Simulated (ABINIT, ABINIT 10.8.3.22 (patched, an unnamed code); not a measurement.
# How the form of the self-energy moves the gap of KF (Pm-3m)

How much does the gap of KF (Pm-3m) depend on the approximation to the self-energy?

Calculated with ABINIT 10.8.3.22 (patched build); LDA and many-body steps on it, plane waves.

## 1. The structure

It takes space group Pm-3m (No. 221, cubic). The conventional cell has a = 3.259 Å, b = 3.259 Å, c = 3.259 Å, α = 90.00°, β = 90.00°, γ = 90.00°. Nearest to K lie 8 F at 2.82 Å. F has 8 K at 2.82 Å nearest. Farther neighbours and most contacts between anions are not listed.

Structure file:

```cif
data_structure
_symmetry_space_group_name_H-M 'Pm-3m'
_symmetry_Int_Tables_number 221
_cell_length_a 3.2590
_cell_length_b 3.2590
_cell_length_c 3.2590
_cell_angle_alpha 90.000
_cell_angle_beta 90.000
_cell_angle_gamma 90.000
_cell_volume 34.61
loop_
_atom_site_label
_atom_site_type_symbol
_atom_site_symmetry_multiplicity
_atom_site_Wyckoff_symbol
_atom_site_fract_x
_atom_site_fract_y
_atom_site_fract_z
_atom_site_occupancy
K1 K 1 a 0.00000 0.00000 0.00000 1
F1 F 1 b 0.50000 0.50000 0.50000 1
```

The cell and positions are those that the Materials Project relaxed with its own functionals (PBE, PBE+U or r2SCAN), kept fixed. This is not the form that KF usually takes at ambient conditions.

## 2. Empty states on the mesh, 4×4×4 mesh, 94 bands

This step: ABINIT 10.8.3.22 (patched build); DFT, LDA, plane waves, norm-conserving pseudopotentials.

The sums over transitions need many empty states on a uniform mesh; this step solves for them.

File run.abi:

```
acell 3*1.0 Angstrom
rprim 
  3.258955000000 0.000000000000 0.000000000000
  0.000000000000 3.258955000000 0.000000000000
  0.000000000000 0.000000000000 3.258955000000
ntypat 2
znucl 19 9
natom 2
typat 1 2
xred 
  0.000000000000 0.000000000000 0.000000000000
  0.500000000000 0.500000000000 0.500000000000
pp_dirpath "pseudos"
pseudos "K.upf, F.upf"
ecut 36
ngkpt 4 4 4
nshiftk 1
shiftk 0 0 0
kptopt 1
chksymbreak 0
iscf -2
irdden 1
istwfk *1
nband 94
nbdbuf 8
tolwfr 1e-09
nstep 60
prtvol 0
indata_prefix "in"
outdata_prefix "out"
tmpdata_prefix "tmp"
```

Run with:

```console
$ abinit run.abi > log
```

Numbers of over 12 decimals in the logs are rounded to 6 here.

What it wrote:

```text
.Version 10.8.3.22 of ABINIT. v10.8.2 released Aug 2026.

 Symmetries : space group Pm -3 m (#221); Bravais cP (primitive cubic)
[... echo of the input left out ...]
== DATASET  1 ==================================================================
-   mpi_nproc: 1, omp_nthreads: -1 (-1 if OMP is not activated)

--- !DatasetInfo
iteration_state: {dtset: 1, }
dimensions: {natom: 2, nkpt: 10, mband: 94, nsppol: 1, nspinor: 1, nspden: 1, mpw: 2469, }
cutoff_energies: {ecut:  36.0, pawecutdg:  -1.0, }
[...]
2.94111    2.99681    2.99681    2.99681    3.00019    3.00019    3.00019    3.03361
   3.03361    3.30868    3.30868    3.31817    3.31817    3.31817    3.37870    3.37870
   3.37870    3.79132    3.79133    3.79487    3.80459    3.80459
 prteigrs : prtvol=0 or 1, do not print more k-points.

== END DATASET(S) ==============================================================
================================================================================

 -outvars: echo values of variables after computation  --------
            nband          94
             nkpt          10
          spgroup         221
 [... the other variables as echoed above ...]

 Calculation completed.
```

Wall time 35 s (1 MPI rank of Arm Neoverse V2, shared host); peak memory 0.09 GiB.

Numbers from this step:

| Item | Value |
| --- | --- |
| gap | 5.937 eV |
| k of the valence top | 0.5, 0.5, 0 |
| k of the conduction bottom | 0, 0, 0 |
| least direct gap | 5.988 eV |
| k points computed | 10 |
| lowest point of the top converged band, above the valence top | 89.5241 eV |

On this mesh the gap is 5.937 eV.

The density comes from a self-consistent run that is not shown.

## 3. Screening, 4×4×4 mesh, 40 bands, screening to 114.3 eV

The RPA dielectric matrix is built and inverted for each q.

This step: RPA screening on LDA, plane waves, norm-conserving pseudopotentials.

Changes to run.abi since step 2:

```diff
@@ -20,10 +20,11 @@
 chksymbreak 0
-iscf -2
-irdden 1
 istwfk *1
-nband 94
-nbdbuf 8
-tolwfr 1e-09
-nstep 60
-prtvol 0
+occopt 1
+irdwfk 1
+optdriver 3
+nband 40
+ecuteps 4.2
+inclvkb 2
+awtr 1
+symchi 1
 indata_prefix "in"
```

Run with:

```console
$ abinit run.abi > log
```

What it wrote:

```text
.Version 10.8.3.22 of ABINIT. v10.8.2 released Aug 2026.

 Symmetries : space group Pm -3 m (#221); Bravais cP (primitive cubic)
[... echo of the input left out ...]
== DATASET  1 ==================================================================
-   mpi_nproc: 1, omp_nthreads: -1 (-1 if OMP is not activated)

--- !DatasetInfo
iteration_state: {dtset: 1, }
dimensions: {natom: 2, nkpt: 10, mband: 40, nsppol: 1, nspinor: 1, nspden: 1, mpw: 2469, }
cutoff_energies: {ecut:  36.0, pawecutdg:  -1.0, }
electrons: {nelect:   1.60000000E+01, charge:   0.00000000E+00, occopt:   1.00000000E+00, tsmear:   1.00000000E-02, }

 SCREENING: Calculation of the susceptibility and dielectric matrices

 Based on a program developped by R.W. Godby, V. Olevano, G. Onida, and L. Reining.
 Incorporated in ABINIT by V. Olevano, G.-M. Rignanese, and M. Torrent.
.Using double precision arithmetic ; gwpc =  8

[... cell and pseudopotentials left out ...]
--------------------------------------------------------------------------------

 ==== K-mesh for the wavefunctions ====
 Number of points in the irreducible wedge :    10
[... list of points left out ...]
 Together with 48 symmetry operations and time-reversal symmetry
 yields    64 points in the full Brillouin Zone.

 ==== Q-mesh for the screening function ====
 Number of points in the irreducible wedge :    10
[... list of points left out ...]
 Together with 48 symmetry operations and time-reversal symmetry
 yields    64 points in the full Brillouin Zone.

 setmesh: FFT mesh size selected  =    24x   24x   24
          total number of points  =        13824

 vcoul_init : cutoff-mode = AUXILIARY_FUNCTION
 q-points for optical limit:   1
     1)      0.000010    0.000020    0.000030

- screening: taking advantage of time-reversal symmetry
- Maximum band index for partially occupied states nbvw = 8
- Remaining bands to be divided among processors   nbcw = 32
- Number of bands treated by each node ~32

 Number of electrons calculated from density =   16.0000; Expected =   16.0000
 average of density, n =  0.068500
 r_s =    1.5161
 omega_plasma =   25.2464 [eV]

 calculating chi0 at frequencies [eV] :
  1    0.000000E+00    0.000000E+00
  2    0.000000E+00    2.524642E+01

--------------------------------------------------------------------------------
  q-point number  1        q = ( 0.000000, 0.000000, 0.000000) [r.l.u.]
--------------------------------------------------------------------------------
[... chi0 elements left out ...]
 For q-point:  0.000010 0.000020 0.000030
  dielectric constant =   2.0999
  dielectric constant without local fields =   2.2995

  Average fulfillment of the sum rule on Im[epsilon] for q-point    1 :     42.84  [%]
[... wings left out ...]
  q-point number  2        q = ( 0.250000, 0.000000, 0.000000) [r.l.u.]
--------------------------------------------------------------------------------
[... chi0 elements left out ...]
  Average fulfillment of the sum rule on Im[epsilon] for q-point    2 :     59.36  [%]

 [... 8 further q-points ...]
```

Wall time 13 s (1 MPI rank); peak memory 0.17 GiB.

This step gave:

- ε∞ with local fields, on this mesh, along the program's q direction: 2.100
- the same without local fields: 2.300
- plasma frequency: 25.25 eV
- plane waves in the screening matrix: 93

Local fields lower ε∞ by 9 %. On a Γ-centred mesh this coarse the value itself is usually too large, while a short band sum pulls it down.

## 4. G0W0, Godby-Needs plasmon pole

The self-energy is evaluated for the states that the input lists, and the levels follow from it, in one-shot runs by the linearised quasiparticle equation.

This step: G0W0 on LDA, plane waves, norm-conserving pseudopotentials.

Changes to run.abi since step 3:

```diff
@@ -23,8 +23,17 @@
 irdwfk 1
-optdriver 3
+optdriver 4
 nband 40
+gwcalctyp 0
+ecutsigx 36
+symsigma 1
+nkptgw 2
+kptgw 
+  0.5000000000 0.5000000000 0.0000000000
+  0.0000000000 0.0000000000 0.0000000000
+bdgw 
+  6 10
+  6 11
 ecuteps 4.2
-inclvkb 2
-awtr 1
-symchi 1
+irdscr 1
+ppmodel 1
 indata_prefix "in"
```

Run with:

```console
$ abinit run.abi > log
```

What it wrote:

```text
.Version 10.8.3.22 of ABINIT. v10.8.2 released Aug 2026.

 Symmetries : space group Pm -3 m (#221); Bravais cP (primitive cubic)
[... echo of the input left out ...]
== DATASET  1 ==================================================================
-   mpi_nproc: 1, omp_nthreads: -1 (-1 if OMP is not activated)

--- !DatasetInfo
iteration_state: {dtset: 1, }
dimensions: {natom: 2, nkpt: 10, mband: 40, nsppol: 1, nspinor: 1, nspden: 1, mpw: 2469, }
cutoff_energies: {ecut:  36.0, pawecutdg:  -1.0, }
electrons: {nelect:   1.60000000E+01, charge:   0.00000000E+00, occopt:   1.00000000E+00, tsmear:   1.00000000E-02, }

 SIGMA: Calculation of the GW corrections

 Based on a program developped by R.W. Godby, V. Olevano, G. Onida, and L. Reining.
 Incorporated in ABINIT by V. Olevano, G.-M. Rignanese, and M. Torrent.
.Using double precision arithmetic ; gwpc =  8

[... cell and pseudopotentials left out ...]
--------------------------------------------------------------------------------

 ==== K-mesh for the wavefunctions ====
 Number of points in the irreducible wedge :    10
[... list of points left out ...]
 Together with 48 symmetry operations and time-reversal symmetry
 yields    64 points in the full Brillouin Zone.

 ==== Q-mesh for screening function ====
 Number of points in the irreducible wedge :    10
[... list of points left out ...]
 Together with 48 symmetry operations and time-reversal symmetry
 yields    64 points in the full Brillouin Zone.

 vcoul_init : cutoff-mode = AUXILIARY_FUNCTION
 q-points for optical limit:   1
     1)      0.000010    0.000020    0.000030
 setmesh: FFT mesh size selected  =    36x   36x   36
          total number of points  =        46656

 Number of electrons calculated from density =   16.0000; Expected =   16.0000
 average of density, n =  0.068500
 r_s =    1.5161
 omega_plasma =   25.2464 [eV]

 === KS Band Gaps ===
  >>>> For spin  1
   Minimum direct gap =   5.9874 [eV], located at k-point      :   0.0000  0.0000  0.0000
   Fundamental gap    =   5.9367 [eV], Top of valence bands at :   0.5000  0.5000  0.0000
                                       Bottom of conduction at :   0.0000  0.0000  0.0000
 SIGMA fundamental parameters:
 PLASMON POLE MODEL  1
 number of plane-waves for SigmaX                 2469
 number of plane-waves for SigmaC and W             93
 number of plane-waves for wavefunctions          2469
 number of bands                                    40
 number of independent spin polarizations            1
 number of spinorial components                      1
 number of k-points in IBZ                          10
 number of q-points in IBZ                          10
 number of symmetry operations                      48
 number of k-points in BZ                           64
 number of q-points in BZ                           64
 number of frequencies for dSigma/dE                 9
 frequency step for dSigma/dE [eV]                0.25
 number of omega for Sigma on real axis              0
 max omega for Sigma on real axis  [eV]           0.00
 zcut for avoiding poles [eV]                     0.10

 EPSILON^-1 parameters (SCR file):
 dimension of the eps^-1 matrix on file             93
 dimension of the eps^-1 matrix used                93
 number of plane-waves for wavefunctions          2469
 number of bands                                    40
 number of q-points in IBZ                          10
 number of frequencies                               2
 number of real frequencies                          1
 number of imag frequencies                          1

 matrix elements of self-energy operator (all in [eV])

 Perturbative Calculation

--- !SelfEnergy_ee
iteration_state: {dtset: 1, }
kpoint     : [   0.500,    0.500,    0.000, ]
spin       : 1
KS_gap     :    8.292
QP_gap     :   13.077
Delta_QP_KS:    4.785
data: !SigmaeeData |
     Band     E0 <VxcDFT>   SigX SigC(E0)      Z dSigC/dE  Sig(E)    E-E0       E
        6   0.146 -20.671 -28.402   4.979   0.810  -0.235 -22.900  -2.229  -2.083
        7   0.146 -20.671 -28.402   4.979   0.810  -0.235 -22.900  -2.229  -2.083
        8   0.768 -21.873 -29.688   5.219   0.807  -0.239 -23.968  -2.095  -1.327
        9   9.060 -11.169  -5.336  -2.804   0.888  -0.126  -8.479   2.690  11.750
       10   9.526 -10.662  -4.631  -2.981   0.887  -0.127  -7.956   2.706  12.233

--- !SelfEnergy_ee
iteration_state: {dtset: 1, }
kpoint     : [   0.000,    0.000,    0.000, ]
spin       : 1
KS_gap     :    5.987
QP_gap     :   10.000
Delta_QP_KS:    4.012
data: !SigmaeeData |
     Band     E0 <VxcDFT>   SigX SigC(E0)      Z dSigC/dE  Sig(E)    E-E0       E
        6   0.717 -21.747 -29.513   5.159   0.808  -0.238 -23.853  -2.106  -1.389
        7   0.717 -21.747 -29.513   5.159   0.808  -0.238 -23.853  -2.106  -1.389
        8   0.717 -21.747 -29.513   5.159   0.808  -0.238 -23.853  -2.106  -1.389
        9   6.705 -10.046  -4.987  -2.914   0.889  -0.125  -8.140   1.906   8.611
       10   8.882 -10.760  -4.750  -2.853   0.889  -0.125  -7.955   2.805  11.687
       11   8.882 -10.760  -4.750  -2.853   0.889  -0.125  -7.955   2.805  11.687

== END DATASET(S) ==============================================================
================================================================================

 -outvars: echo values of variables after computation  --------
           etotal      0.0000000000E+00
            nband          40
             nkpt          10
          spgroup         221
 [... the other variables as echoed above ...]

 Calculation completed.
```

Wall time 4.8 s (1 MPI rank); peak memory 0.17 GiB.

This step gave:

| Property | Result |
| --- | --- |
| G0W0 gap on the points computed | 9.938 eV |
| starting gap on the mesh | 5.937 eV |
| k of the valence top | 0.5, 0.5, 0 |
| k of the conduction bottom | 0, 0, 0 |
| Z at the valence top | 0.807 |
| Z at the conduction bottom | 0.889 |
| least direct G0W0 gap on the computed points | 10 eV |

The gap on the mesh goes from 5.94 eV to 9.94 eV, a correction of +4.00 eV.

## 5. G0W0, Hybertsen-Louie plasmon pole

Changes to run.abi since step 4:

```diff
@@ -37,3 +37,3 @@
 irdscr 1
-ppmodel 1
+ppmodel 2
 indata_prefix "in"
```

Run with:

```console
$ abinit run.abi > log
```

What it wrote:

```text
.Version 10.8.3.22 of ABINIT. v10.8.2 released Aug 2026.

 Symmetries : space group Pm -3 m (#221); Bravais cP (primitive cubic)
[... echo of the input left out ...]
== DATASET  1 ==================================================================
-   mpi_nproc: 1, omp_nthreads: -1 (-1 if OMP is not activated)

--- !DatasetInfo
iteration_state: {dtset: 1, }
dimensions: {natom: 2, nkpt: 10, mband: 40, nsppol: 1, nspinor: 1, nspden: 1, mpw: 2469, }
cutoff_energies: {ecut:  36.0, pawecutdg:  -1.0, }
electrons: {nelect:   1.60000000E+01, charge:   0.00000000E+00, occopt:   1.00000000E+00, tsmear:   1.00000000E-02, }

 SIGMA: Calculation of the GW corrections

 Based on a program developped by R.W. Godby, V. Olevano, G. Onida, and L. Reining.
 Incorporated in ABINIT by V. Olevano, G.-M. Rignanese, and M. Torrent.
.Using double precision arithmetic ; gwpc =  8

[... cell and pseudopotentials left out ...]
--------------------------------------------------------------------------------

 ==== K-mesh for the wavefunctions ====
 Number of points in the irreducible wedge :    10
[... list of points left out ...]
 Together with 48 symmetry operations and time-reversal symmetry
 yields    64 points in the full Brillouin Zone.

 ==== Q-mesh for screening function ====
 Number of points in the irreducible wedge :    10
[... list of points left out ...]
 Together with 48 symmetry operations and time-reversal symmetry
 yields    64 points in the full Brillouin Zone.

 vcoul_init : cutoff-mode = AUXILIARY_FUNCTION
 q-points for optical limit:   1
     1)      0.000010    0.000020    0.000030
 setmesh: FFT mesh size selected  =    36x   36x   36
          total number of points  =        46656

 Number of electrons calculated from density =   16.0000; Expected =   16.0000
[...]
number of omega for Sigma on real axis              0
 max omega for Sigma on real axis  [eV]           0.00
 zcut for avoiding poles [eV]                     0.10

 EPSILON^-1 parameters (SCR file):
 dimension of the eps^-1 matrix on file             93
 dimension of the eps^-1 matrix used                93
 number of plane-waves for wavefunctions          2469
 number of bands                                    40
 number of q-points in IBZ                          10
 number of frequencies                               2
 number of real frequencies                          1
 number of imag frequencies                          1

 matrix elements of self-energy operator (all in [eV])

 Perturbative Calculation

--- !SelfEnergy_ee
iteration_state: {dtset: 1, }
kpoint     : [   0.500,    0.500,    0.000, ]
spin       : 1
KS_gap     :    8.292
QP_gap     :   13.592
Delta_QP_KS:    5.300
data: !SigmaeeData |
     Band     E0 <VxcDFT>   SigX SigC(E0)      Z dSigC/dE  Sig(E)    E-E0       E
        6   0.146 -20.671 -28.402   4.448   0.877  -0.140 -23.550  -2.880  -2.734
        7   0.146 -20.671 -28.402   4.448   0.877  -0.140 -23.550  -2.880  -2.734
        8   0.768 -21.873 -29.688   4.668   0.876  -0.142 -24.629  -2.756  -1.988
[...]
--- !SelfEnergy_ee
iteration_state: {dtset: 1, }
kpoint     : [   0.000,    0.000,    0.000, ]
spin       : 1
KS_gap     :    5.987
QP_gap     :   10.547
Delta_QP_KS:    4.559
data: !SigmaeeData |
     Band     E0 <VxcDFT>   SigX SigC(E0)      Z dSigC/dE  Sig(E)    E-E0       E
[...]
10   8.882 -10.760  -4.750  -3.063   0.917  -0.090  -8.056   2.704  11.586
       11   8.882 -10.760  -4.750  -3.063   0.917  -0.090  -8.056   2.704  11.586

== END DATASET(S) ==============================================================
================================================================================

 -outvars: echo values of variables after computation  --------
           etotal      0.0000000000E+00
            nband          40
             nkpt          10
          spgroup         221
 [... the other variables as echoed above ...]

 Calculation completed.
```

Elapsed: 4.5 s, on 1 MPI rank; peak memory 0.17 GiB.

This step gave:

```yaml
g0w0_gap_on_the_points_computed: 10.50 eV
starting_gap_on_the_mesh: 5.937 eV
k_of_the_valence_top: 0.5, 0.5, 0
k_of_the_conduction_bottom: 0, 0, 0
z_at_the_valence_top: 0.876
z_at_the_conduction_bottom: 0.917
least_direct_g0w0_gap_on_the_computed_points: 10.55 eV
```

Against G0W0 in ABINIT (4×4×4 mesh, 40 bands, screening to 114.3 eV, Godby-Needs plasmon pole), the gap moves by +0.558 eV.

## 6. G0W0, Engel-Farid plasmon pole

Changes to run.abi since step 5:

```diff
@@ -37,3 +37,3 @@
 irdscr 1
-ppmodel 2
+ppmodel 4
 indata_prefix "in"
```

Run with:

```console
$ abinit run.abi > log
```

What it wrote:

```text
.Version 10.8.3.22 of ABINIT. v10.8.2 released Aug 2026.

 Symmetries : space group Pm -3 m (#221); Bravais cP (primitive cubic)
[... echo of the input left out ...]
== DATASET  1 ==================================================================
-   mpi_nproc: 1, omp_nthreads: -1 (-1 if OMP is not activated)

--- !DatasetInfo
iteration_state: {dtset: 1, }
dimensions: {natom: 2, nkpt: 10, mband: 40, nsppol: 1, nspinor: 1, nspden: 1, mpw: 2469, }
cutoff_energies: {ecut:  36.0, pawecutdg:  -1.0, }
[...]
Band     E0 <VxcDFT>   SigX SigC(E0)      Z dSigC/dE  Sig(E)    E-E0       E
[...]
10   8.882 -10.760  -4.750  -2.909   0.897  -0.114  -7.977   2.782  11.665
       11   8.882 -10.760  -4.750  -2.909   0.897  -0.114  -7.977   2.782  11.665

== END DATASET(S) ==============================================================
================================================================================

 -outvars: echo values of variables after computation  --------
           etotal      0.0000000000E+00
            nband          40
             nkpt          10
          spgroup         221
 [... the other variables as echoed above ...]

 Calculation completed.
```

Run time: 3.3 s. Hardware: 1 MPI rank; peak memory 0.17 GiB.

Numbers from this step:

```yaml
g0w0_gap_on_the_points_computed: 9.89 eV
starting_gap_on_the_mesh: 5.937 eV
k_of_the_valence_top: 0.5, 0.5, 0
k_of_the_conduction_bottom: 0, 0, 0
least_direct_g0w0_gap_on_the_computed_points: 9.953 eV
```

Against G0W0 in ABINIT (4×4×4 mesh, 40 bands, screening to 114.3 eV, Godby-Needs plasmon pole), the gap moves by −0.048 eV.

[end of part 1 of 2]

[Paths, hosts, dates, memory and timing lines, banners, echoed tables and standing remarks are left out of the program output.]

[Logs are printed without paths, hosts, clocks, repeated set-up lines and the standing remarks that a program may print on its own settings, such as how far it seeks lower states.]

[Runs of the session that timed out or met a known fault of the program may be left out.]

[Hosts, paths, dates, database ids (printed as entryN), source tags and the programs' standing remarks are cut or masked in the printed files.]

[G0W0 gaps are taken among the corrected bands and points alone; a level outside them can change the order at an edge.]

[Where the unnamed code stands beside ABINIT at settings called matched, ABINIT's density can come from a denser mesh and the files from another edition; pairs whose starting gaps differed by over 0.03 eV were left out, so agreement reads better than it is.]
